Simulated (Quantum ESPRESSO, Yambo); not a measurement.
# Mg2Si (Fm-3m): G0W0 on several meshes in Yambo, part 2 of 2

Wanted: mesh dependence of G0W0 for Mg2Si (Fm-3m).

Quantum ESPRESSO 7.5 and Yambo 5.3.0; PBE and many-body steps on it, plane waves. Known limits of the many-body steps: not at the basis limit; coarse k mesh.

So far. Step 4 (4×4×4): The gap on the mesh goes from 0.20 eV to 0.67 eV, a correction of +0.47 eV. Step 5 (Empty states on the mesh, 2×2×2 mesh, 246 bands): On this mesh the gap is 0.203 eV.

## Step 6: Conversion and set-up

This step: Yambo 5.3.0; conversion and set-up on PBE, plane waves, norm-conserving pseudopotentials.

Run with:

```
$ (cd o/x.save; p2y > p2y.log; mv SAVE ../..); yambo > setup.log
```

What it wrote:

```text
 Yambo, version 5.3.0

 [02] CORE Variables Setup
 =========================

  [02.01] Unit cells
  ==================

  Cell kind             :  FCC
  Atoms in the cell     :  Mg  Si
  number of Mg atoms    :  2
  number of Si atoms    :  1

  List of atomic masses
  Mass of Mg    :  24.30500
  Mass of Si    :  28.08500

  List of atomic coordinates    : [cc]
  Mg1       :  2.999940  2.999940  2.999940  order 1
  Mg2       :  8.999821  8.999821  8.999821  order 2
  Si1       :  0.000000  0.000000  0.000000  order 3

[...]
0.000000  0.000000  0.000000  0.000000  0.000000  0.000000  0.000000  0.000000

 [03] Transferred momenta grid and indexing
 ==========================================

 IBZ Q-points                                      :  3
 BZ  Q-points                                      :   8

 K/Q-points units:
 rlu = crystal or reduced units; cc = cartesian coordinates; iku = interal k-units

 Q [1]          [rlu]:  0.000000  0.000000  0.000000
 Q [2]          [rlu]:  0.10906E-16  0.10906E-16 -0.50000
 Q [3]          [rlu]: -0.14976E-16 -0.50000     -0.50000

  [03.01] X indexes
  =================

   [03.01.01] Sigma indexes
   ========================

 [06] Game Over & Game summary
```

## Step 7: 2×2×2

This step: G0W0 on PBE, plane waves, norm-conserving pseudopotentials.

gw11.in

```
HF_and_locXC
gw0
dyson
ppa
em1d
rim_cut
RandQpts= 1000000
RandGvec= 1 RL
EXXRLvcs= 76 Ry
VXCRLvcs= 304 Ry
Chimod= "HARTREE"
% BndsRnXp
 1 | 246 |
%
NGsBlkXp= 16 Ry
% LongDrXp
 1 | 1 | 1 |
%
% GbndRnge
 1 | 246 |
%
DysSolver= "n"
ExtendOut
PPAPntXp= 27.21138 eV
% QPkrange
 1 | 1 | 11 | 14 |
 3 | 3 | 11 | 14 |
%
```

Run with:

```
$ OMP_NUM_THREADS=1 mpirun -n 4 yambo -F gw11.in -J gw11 -C gw11 > gw11.log
```

What it wrote:

```text
 Yambo, version 5.3.0

 [02] CORE Variables Setup
 =========================

  [... cell, symmetries and grids as in the set-up ...]

  [02.05] Energies & Occupations
  ==============================

  [X] === General ===
  [X] Electronic Temperature                        :  0.000000  0.000000 [eV K]
  [X] Bosonic    Temperature                        :  0.000000  0.000000 [eV K]
  [X] Finite Temperature mode                       : no
  [X] El. density                                   :  0.37493E+24 [cm-3]
  [X] Fermi Level                                   :  5.863858 [eV]

  [X] === Gaps and Widths ===
  [X] Conduction Band Min                           :  0.202745 [eV]
  [X] Valence Band Max                              :  0.000000 [eV]
  [X] Filled Bands                                  :  12
  [X] Empty Bands                                   :   13  246
  [X] Direct Gap                                    :  1.861212 [eV]
  [X] Direct Gap localized at k                     :  1
  [X] Indirect Gap                                  :  0.202745 [eV]
  [X] Indirect Gap between kpts                     :  1  3
  [X] Last valence band width                       :  1.947426 [eV]
  [X] 1st conduction band width                     :  1.658467 [eV]

 [03] Transferred momenta grid and indexing
 ==========================================

 IBZ Q-points                                      :  3
 BZ  Q-points                                      :   8

 K/Q-points units:
 rlu = crystal or reduced units; cc = cartesian coordinates; iku = interal k-units

 Q [1]          [rlu]:  0.000000  0.000000  0.000000
 Q [2]          [rlu]:  0.10906E-16  0.10906E-16 -0.50000
 Q [3]          [rlu]: -0.14976E-16 -0.50000     -0.50000

 [04] Coloumb potential Random Integration (RIM)
[...]
[Hartree-Fock] El. density                        :  0.37493E+24 [cm-3]
  [Hartree-Fock] Fermi Level                        :  5.863858 [eV]

  [Hartree-Fock] === Gaps and Widths ===
  [Hartree-Fock] Conduction Band Min                :  1.253390 [eV]
  [Hartree-Fock] Valence Band Max                   : -0.703241 [eV]
  [Hartree-Fock] Filled Bands                       :  12
  [Hartree-Fock] Empty Bands                        :   13  246
  [Hartree-Fock] Direct Gap                         :  1.956631 [eV]
  [Hartree-Fock] Direct Gap localized at k          :  2
  [Hartree-Fock] Indirect Gap                       :  1.956631 [eV]
  [Hartree-Fock] Indirect Gap between kpts          :  2  2
  [Hartree-Fock] Last valence band width            :  3.383624 [eV]
  [Hartree-Fock] 1st conduction band width          :  5.366800 [eV]

 [08] Dyson equation: Newton solver
 ==================================

  [08.01] G0W0 (W PPA)
  ====================

  [  GW  ] Bands range     :    1  246
  [GW/PPA] G damping       :  0.100000 [eV]

  QP @ state[ 1 ] K range:  1  1
  QP @ state[ 1 ] b range:  11  14
  QP @ state[ 2 ] K range:  3  3
  QP @ state[ 2 ] b range:  11  14

   Sc/G bands                                       :    1  246
   Sc/G damping                                     :  0.100000 ev
   Sc bands terminator                              : no
   Sx RL components                                 :   4957

   QP @ state[ 1 ] K range                          :  1  1
   QP @ state[ 1 ] b range                          :  11  14
   QP @ state[ 2 ] K range                          :  3  3
   QP @ state[ 2 ] b range                          :  11  14
   GF energies kind                                 : Perdew, Burke & Ernzerhof(X)+Perdew, Burke & Ernzerhof(C)
   GF WF`s kind                                     : Perdew, Burke & Ernzerhof(X)+Perdew, Burke & Ernzerhof(C)
   Xs energies kind                                 : Perdew, Burke & Ernzerhof(X)+Perdew, Burke & Ernzerhof(C)
   Xs WF`s kind                                     : Perdew, Burke & Ernzerhof(X)+Perdew, Burke & Ernzerhof(C)

 [11] Game Over & Game summary
```

Numbers from this step:

```
G0W0 gap on the points computed              : 0.7819 eV
starting gap on the mesh                     : 0.2027 eV
k of the valence top                         : 0, 0, 0
k of the conduction bottom                   : 0, -0.5, -0.5
least direct G0W0 gap on the computed points : 2.544 eV
Z at the valence top                         : 0.7768
Z at the conduction bottom                   : 0.8043
```

Against G0W0 in Yambo (4×4×4 mesh, 246 bands, screening to 217.7 eV, Godby-Needs plasmon pole), the gap moves by +0.114 eV.

## Step 8: The runs together

```
  run   mesh  bands  screening cutoff (eV)  DFT gap (eV)  gap on the mesh (eV)  direct (eV)
4×4×4  4×4×4    246                  217.7         0.203                 0.668        2.363
2×2×2  2×2×2    246                  217.7         0.203                 0.782        2.544
```

## Step 9: Results

| Item | Value |
| --- | --- |
| 4×4×4 | 0.668 eV |
| 2×2×2 | 0.782 eV |
| known limits | not at the basis limit; coarse k mesh |

**Reading.** 2×2×2: +0.114 eV against 4×4×4. Bands and cutoff are finite, so the gap is not at the basis limit. The miss can reach some tenths of an eV and take either sign; the mesh is an error of its own. In the G0W0 runs levels were corrected at 2 k points alone, so a gap called «on the mesh» is the least over those, and an edge elsewhere would be missed. The 4×4×4 mesh is coarse for this cell, which bears on the long-range parts of exchange and screening. Mesh or cutoff lie under what a gap needs, so these runs test behaviour and cost; their gaps are not to be quoted.

[Paths, hosts, dates, memory and timing lines, banners, echoed tables and standing remarks are left out of the program output.]

[Logs are printed without paths, hosts, clocks, repeated set-up lines and the standing remarks that a program may print on its own settings, such as how far it seeks lower states.]

[Runs of the session that timed out or met a known fault of the program may be left out.]

[Hosts, paths, dates, database ids (printed as entryN), source tags and the programs' standing remarks are cut or masked in the printed files.]
